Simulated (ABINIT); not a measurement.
# TaNbAg2O6 (P4/mmm): changed settings of a GW run in ABINIT

A base run on TaNbAg2O6 (P4/mmm), then changed inputs.

Calculated with ABINIT 10.8.3; LDA and many-body steps on it, plane waves.

## Step 1: The starting structure

The structure is tetragonal, space group P4/mmm (No. 123). The conventional cell has a = 4.009 Å, b = 4.009 Å, c = 8.022 Å, α = 90.00°, β = 90.00°, γ = 90.00°. Ta has 6 O at 1.99 to 2.00 Å nearest. Nearest to Nb lie 6 O at 2.00 to 2.02 Å. Ag has 12 O at 2.83 to 2.84 Å nearest. O has 2 Nb at 2.00 Å nearest. Nearest to O lie 2 Ta at 2.00 Å. Nearest to O lie 1 Ta at 1.99 Å and 1 Nb at 2.02 Å. Farther neighbours and most contacts between anions are not listed.

The cell and positions are those that the Materials Project relaxed with its own functionals (PBE, PBE+U or r2SCAN), kept fixed. Spin-orbit coupling is left out unless a step names it.

## Step 2: Screening, 2×2×1 mesh, 135 bands, screening to 114.3 eV

This step: ABINIT 10.8.3; RPA screening on LDA, plane waves, norm-conserving pseudopotentials.

The RPA dielectric matrix is built and inverted for each q.

run.abi

```
acell 3*1.0 Angstrom
rprim 
  4.008597000000 0.000000000000 0.000000000000
  0.000000000000 4.008597000000 0.000000000000
  0.000000000000 0.000000000000 8.022233000000
ntypat 4
znucl 73 41 47 8
natom 10
typat 1 2 3 3 4 4 4 4 4 4
xred 
  0.500000000000 0.500000000000 0.500000000000
  0.500000000000 0.500000000000 0.000000000000
  0.000000000000 0.000000000000 0.750000000000
  0.000000000000 0.000000000000 0.250000000000
  0.500000000000 0.000000000000 0.000000000000
  0.500000000000 0.000000000000 0.500000000000
  0.500000000000 0.500000000000 0.748523000000
  0.500000000000 0.500000000000 0.251477000000
  0.000000000000 0.500000000000 0.000000000000
  0.000000000000 0.500000000000 0.500000000000
pp_dirpath "pseudos"
pseudos "Ta.upf, Nb.upf, Ag.upf, O.upf"
ecut 39
ngkpt 2 2 1
nshiftk 1
shiftk 0 0 0
kptopt 1
chksymbreak 0
istwfk *1
occopt 1
irdwfk 1
optdriver 3
nband 135
ecuteps 4.2
inclvkb 2
awtr 1
symchi 1
indata_prefix "in"
outdata_prefix "out"
tmpdata_prefix "tmp"
```

Started as:

```
$ OMP_NUM_THREADS=1 mpirun -n 4 abinit run.abi > log
```

Log:

```text
.Version 10.8.3 of ABINIT. v10.8.2 released Aug 2026.

 Symmetries : space group P4/m m m (#123); Bravais tP (primitive tetrag.)
[... echo of the input left out ...]
== DATASET  1 ==================================================================
-   mpi_nproc: 4, omp_nthreads: 1 (-1 if OMP is not activated)

--- !DatasetInfo
iteration_state: {dtset: 1, }
dimensions: {natom: 10, nkpt: 3, mband: 135, nsppol: 1, nspinor: 1, nspden: 1, mpw: 10142, }
cutoff_energies: {ecut:  39.0, pawecutdg:  -1.0, }
electrons: {nelect:   1.00000000E+02, charge:   0.00000000E+00, occopt:   1.00000000E+00, tsmear:   1.00000000E-02, }

 SCREENING: Calculation of the susceptibility and dielectric matrices

 Based on a program developped by R.W. Godby, V. Olevano, G. Onida, and L. Reining.
 Incorporated in ABINIT by V. Olevano, G.-M. Rignanese, and M. Torrent.
.Using double precision arithmetic ; gwpc =  8

[... cell and pseudopotentials left out ...]
--------------------------------------------------------------------------------

 ==== K-mesh for the wavefunctions ====
 Number of points in the irreducible wedge :     3
[... list of points left out ...]
 Together with 16 symmetry operations and time-reversal symmetry
 yields     4 points in the full Brillouin Zone.

 ==== Q-mesh for the screening function ====
 Number of points in the irreducible wedge :     3
[... list of points left out ...]
 Together with 16 symmetry operations and time-reversal symmetry
 yields     4 points in the full Brillouin Zone.

 setmesh: FFT mesh size selected  =    30x   30x   60
          total number of points  =        54000

 vcoul_init : cutoff-mode = AUXILIARY_FUNCTION
 q-points for optical limit:   1
     1)      0.000010    0.000020    0.000030

- screening: taking advantage of time-reversal symmetry
- Maximum band index for partially occupied states nbvw = 50
- Remaining bands to be divided among processors   nbcw = 85
- Number of bands treated by each node ~21

 Number of electrons calculated from density =  100.0000; Expected =  100.0000
 average of density, n =  0.114954
 r_s =    1.2758
 omega_plasma =   32.7052 [eV]

 calculating chi0 at frequencies [eV] :
  1    0.000000E+00    0.000000E+00
  2    0.000000E+00    3.270523E+01

--------------------------------------------------------------------------------
  q-point number  1        q = ( 0.000000, 0.000000, 0.000000) [r.l.u.]
--------------------------------------------------------------------------------
[... chi0 elements left out ...]
 For q-point:  0.000010 0.000020 0.000030
  dielectric constant =  14.7214
  dielectric constant without local fields =  15.4876

  Average fulfillment of the sum rule on Im[epsilon] for q-point    1 :     42.83  [%]
[... wings left out ...]
  q-point number  2        q = ( 0.500000, 0.000000, 0.000000) [r.l.u.]
--------------------------------------------------------------------------------
[... chi0 elements left out ...]
  Average fulfillment of the sum rule on Im[epsilon] for q-point    2 :     45.27  [%]

 [... 1 further q-points ...]
```

Wall time 98 s (4 MPI ranks of Arm Neoverse N1, shared host); peak memory 1.9 GiB.

Numbers from this step:

| Property | Result |
| --- | --- |
| ε∞ with local fields, on this mesh, along the program's q direction | 14.72 |
| the same without local fields | 15.49 |
| plasma frequency | 32.71 eV |
| plane waves in the screening matrix | 353 |

Local fields lower ε∞ by 5 %. On a Γ-centred mesh this coarse the value itself is usually too large, while a short band sum pulls it down.

## Step 3: Base

The self-energy is evaluated for the states that the input lists, and the levels follow from it, in one-shot runs by the linearised quasiparticle equation.

This step: G0W0 on LDA, plane waves, norm-conserving pseudopotentials.

run.abi: that of step 2 with these lines changed.

```diff
@@ -31,8 +31,17 @@
 irdwfk 1
-optdriver 3
+optdriver 4
 nband 135
+gwcalctyp 0
+ecutsigx 39
+symsigma 1
+nkptgw 2
+kptgw 
+  0.5000000000 0.0000000000 0.0000000000
+  0.0000000000 0.0000000000 0.0000000000
+bdgw 
+  49 52
+  49 52
 ecuteps 4.2
-inclvkb 2
-awtr 1
-symchi 1
+irdscr 1
+ppmodel 1
 indata_prefix "in"
```

Log:

```text
.Version 10.8.3 of ABINIT. v10.8.2 released Aug 2026.

 Symmetries : space group P4/m m m (#123); Bravais tP (primitive tetrag.)
[... echo of the input left out ...]
== DATASET  1 ==================================================================
-   mpi_nproc: 4, omp_nthreads: 1 (-1 if OMP is not activated)

--- !DatasetInfo
iteration_state: {dtset: 1, }
dimensions: {natom: 10, nkpt: 3, mband: 135, nsppol: 1, nspinor: 1, nspden: 1, mpw: 10142, }
cutoff_energies: {ecut:  39.0, pawecutdg:  -1.0, }
electrons: {nelect:   1.00000000E+02, charge:   0.00000000E+00, occopt:   1.00000000E+00, tsmear:   1.00000000E-02, }

 SIGMA: Calculation of the GW corrections

 Based on a program developped by R.W. Godby, V. Olevano, G. Onida, and L. Reining.
 Incorporated in ABINIT by V. Olevano, G.-M. Rignanese, and M. Torrent.
.Using double precision arithmetic ; gwpc =  8

[... cell and pseudopotentials left out ...]
--------------------------------------------------------------------------------

 ==== K-mesh for the wavefunctions ====
 Number of points in the irreducible wedge :     3
[... list of points left out ...]
 Together with 16 symmetry operations and time-reversal symmetry
 yields     4 points in the full Brillouin Zone.

 ==== Q-mesh for screening function ====
 Number of points in the irreducible wedge :     3
[... list of points left out ...]
 Together with 16 symmetry operations and time-reversal symmetry
 yields     4 points in the full Brillouin Zone.

 vcoul_init : cutoff-mode = AUXILIARY_FUNCTION
 q-points for optical limit:   1
     1)      0.000010    0.000020    0.000030
 setmesh: FFT mesh size selected  =    45x   45x   90
          total number of points  =       182250

 Number of electrons calculated from density =  100.0000; Expected =  100.0000
 average of density, n =  0.114954
 r_s =    1.2758
 omega_plasma =   32.7052 [eV]

 === KS Band Gaps ===
  >>>> For spin  1
   Minimum direct gap =   1.5427 [eV], located at k-point      :   0.0000  0.0000  0.0000
   Fundamental gap    =   1.3530 [eV], Top of valence bands at :   0.5000  0.0000  0.0000
                                       Bottom of conduction at :   0.0000  0.0000  0.0000
 SIGMA fundamental parameters:
 PLASMON POLE MODEL  1
 number of plane-waves for SigmaX                10119
 number of plane-waves for SigmaC and W            353
 number of plane-waves for wavefunctions         10119
 number of bands                                   135
 number of independent spin polarizations            1
 number of spinorial components                      1
 number of k-points in IBZ                           3
 number of q-points in IBZ                           3
 number of symmetry operations                      16
 number of k-points in BZ                            4
 number of q-points in BZ                            4
 number of frequencies for dSigma/dE                 9
 frequency step for dSigma/dE [eV]                0.25
 number of omega for Sigma on real axis              0
 max omega for Sigma on real axis  [eV]           0.00
 zcut for avoiding poles [eV]                     0.10

 EPSILON^-1 parameters (SCR file):
 dimension of the eps^-1 matrix on file            353
 dimension of the eps^-1 matrix used               353
 number of plane-waves for wavefunctions         10119
 number of bands                                   135
 number of q-points in IBZ                           3
 number of frequencies                               2
 number of real frequencies                          1
 number of imag frequencies                          1

 matrix elements of self-energy operator (all in [eV])

 Perturbative Calculation

--- !SelfEnergy_ee
iteration_state: {dtset: 1, }
kpoint     : [   0.500,    0.000,    0.000, ]
spin       : 1
KS_gap     :    1.566
QP_gap     :    2.823
Delta_QP_KS:    1.257
data: !SigmaeeData |
     Band     E0 <VxcDFT>   SigX SigC(E0)      Z dSigC/dE  Sig(E)    E-E0       E
       49   5.648 -22.907 -28.750   5.797   0.778  -0.286 -22.942  -0.036   5.613
       50   5.832 -21.305 -26.516   5.551   0.766  -0.306 -21.045   0.260   6.093
       51   7.398 -15.771  -9.536  -4.363   0.811  -0.233 -14.253   1.518   8.916
       52   9.630 -18.672 -12.544  -4.090   0.777  -0.287 -17.089   1.583  11.214

--- !SelfEnergy_ee
iteration_state: {dtset: 1, }
kpoint     : [   0.000,    0.000,    0.000, ]
spin       : 1
KS_gap     :    1.543
QP_gap     :    3.026
Delta_QP_KS:    1.483
data: !SigmaeeData |
     Band     E0 <VxcDFT>   SigX SigC(E0)      Z dSigC/dE  Sig(E)    E-E0       E
       49   5.643 -22.907 -28.755   5.787   0.778  -0.286 -22.955  -0.047   5.595
       50   5.643 -22.907 -28.755   5.787   0.778  -0.286 -22.955  -0.047   5.595
       51   7.185 -16.383 -10.292  -4.311   0.807  -0.239 -14.947   1.436   8.621
       52   7.337 -12.228  -6.863  -4.066   0.826  -0.210 -11.154   1.074   8.411

== END DATASET(S) ==============================================================
================================================================================

 -outvars: echo values of variables after computation  --------
           etotal      0.0000000000E+00
            nband         135
             nkpt           3
          spgroup         123
 [... the other variables as echoed above ...]

 Calculation completed.
```

The job ended after 21 s (4 MPI ranks; peak memory 1.1 GiB).

This step gave:

| Quantity | Value |
| --- | --- |
| G0W0 gap on the points computed | 2.318 eV |
| starting gap on the mesh | 1.353 eV |
| k of the valence top | 0.5, 0, 0 |
| k of the conduction bottom | 0, 0, 0 |
| Z at the valence top | 0.766 |
| Z at the conduction bottom | 0.826 |
| least direct G0W0 gap on the computed points | 2.816 eV |

The gap on the mesh goes from 1.35 eV to 2.32 eV, a correction of +0.97 eV.

## Step 4: Broadening of the poles

run.abi: that of step 3 with these lines changed.

```diff
@@ -46,2 +46,3 @@
 ppmodel 1
+zcut 1.0 eV
 indata_prefix "in"
```

Log:

```text
.Version 10.8.3 of ABINIT. v10.8.2 released Aug 2026.

 Symmetries : space group P4/m m m (#123); Bravais tP (primitive tetrag.)
[... echo of the input left out ...]
== DATASET  1 ==================================================================
-   mpi_nproc: 4, omp_nthreads: 1 (-1 if OMP is not activated)

--- !DatasetInfo
iteration_state: {dtset: 1, }
dimensions: {natom: 10, nkpt: 3, mband: 135, nsppol: 1, nspinor: 1, nspden: 1, mpw: 10142, }
cutoff_energies: {ecut:  39.0, pawecutdg:  -1.0, }
electrons: {nelect:   1.00000000E+02, charge:   0.00000000E+00, occopt:   1.00000000E+00, tsmear:   1.00000000E-02, }

 SIGMA: Calculation of the GW corrections

 Based on a program developped by R.W. Godby, V. Olevano, G. Onida, and L. Reining.
 Incorporated in ABINIT by V. Olevano, G.-M. Rignanese, and M. Torrent.
.Using double precision arithmetic ; gwpc =  8

[... cell and pseudopotentials left out ...]
--------------------------------------------------------------------------------

 ==== K-mesh for the wavefunctions ====
 Number of points in the irreducible wedge :     3
[... list of points left out ...]
 Together with 16 symmetry operations and time-reversal symmetry
 yields     4 points in the full Brillouin Zone.

 ==== Q-mesh for screening function ====
 Number of points in the irreducible wedge :     3
[... list of points left out ...]
 Together with 16 symmetry operations and time-reversal symmetry
 yields     4 points in the full Brillouin Zone.

 vcoul_init : cutoff-mode = AUXILIARY_FUNCTION
 q-points for optical limit:   1
     1)      0.000010    0.000020    0.000030
 setmesh: FFT mesh size selected  =    45x   45x   90
          total number of points  =       182250

 Number of electrons calculated from density =  100.0000; Expected =  100.0000
[...]
number of omega for Sigma on real axis              0
 max omega for Sigma on real axis  [eV]           0.00
 zcut for avoiding poles [eV]                     1.00

 EPSILON^-1 parameters (SCR file):
 dimension of the eps^-1 matrix on file            353
 dimension of the eps^-1 matrix used               353
 number of plane-waves for wavefunctions         10119
 number of bands                                   135
 number of q-points in IBZ                           3
 number of frequencies                               2
 number of real frequencies                          1
 number of imag frequencies                          1

 matrix elements of self-energy operator (all in [eV])

 Perturbative Calculation

--- !SelfEnergy_ee
iteration_state: {dtset: 1, }
kpoint     : [   0.500,    0.000,    0.000, ]
spin       : 1
KS_gap     :    1.566
QP_gap     :    2.823
Delta_QP_KS:    1.258
data: !SigmaeeData |
     Band     E0 <VxcDFT>   SigX SigC(E0)      Z dSigC/dE  Sig(E)    E-E0       E
       49   5.648 -22.907 -28.750   5.797   0.778  -0.286 -22.942  -0.036   5.613
       50   5.832 -21.305 -26.516   5.551   0.766  -0.306 -21.045   0.260   6.093
       51   7.398 -15.771  -9.536  -4.363   0.811  -0.233 -14.253   1.518   8.916
[...]
--- !SelfEnergy_ee
iteration_state: {dtset: 1, }
kpoint     : [   0.000,    0.000,    0.000, ]
spin       : 1
KS_gap     :    1.543
QP_gap     :    3.026
Delta_QP_KS:    1.483
data: !SigmaeeData |
     Band     E0 <VxcDFT>   SigX SigC(E0)      Z dSigC/dE  Sig(E)    E-E0       E
[...]
51   7.185 -16.383 -10.292  -4.311   0.807  -0.239 -14.947   1.436   8.621
       52   7.337 -12.228  -6.863  -4.066   0.826  -0.210 -11.154   1.074   8.411

== END DATASET(S) ==============================================================
================================================================================

 -outvars: echo values of variables after computation  --------
           etotal      0.0000000000E+00
            nband         135
             nkpt           3
          spgroup         123
 [... the other variables as echoed above ...]

 Calculation completed.
```

Elapsed: 21 s, on 4 MPI ranks; peak memory 1.1 GiB; 85 s of CPU time.

This step gave:

```
G0W0 gap on the points computed              : 2.318 eV
starting gap on the mesh                     : 1.353 eV
k of the valence top                         : 0.5, 0, 0
k of the conduction bottom                   : 0, 0, 0
Z at the valence top                         : 0.766
Z at the conduction bottom                   : 0.826
least direct G0W0 gap on the computed points : 2.816 eV
```

Against G0W0 in ABINIT (2×2×1 mesh, 135 bands, screening to 114.3 eV, Godby-Needs plasmon pole), the gap moves by +0.000 eV.

(Part 1 of 2 ends here.)

[Paths, hosts, dates, memory and timing lines, banners, echoed tables and standing remarks are left out of the program output.]

[Logs are printed without paths, hosts, clocks, repeated set-up lines and the standing remarks that a program may print on its own settings, such as how far it seeks lower states.]

[Runs of the session that timed out or met a known fault of the program may be left out.]

[Hosts, paths, dates, database ids (printed as entryN), source tags and the programs' standing remarks are cut or masked in the printed files.]

[G0W0 gaps are taken among the corrected bands and points alone; a level outside them can change the order at an edge.]

[Where the unnamed code stands beside ABINIT at settings called matched, ABINIT's density can come from a denser mesh and the files from another edition; pairs whose starting gaps differed by over 0.03 eV were left out, so agreement reads better than it is.]
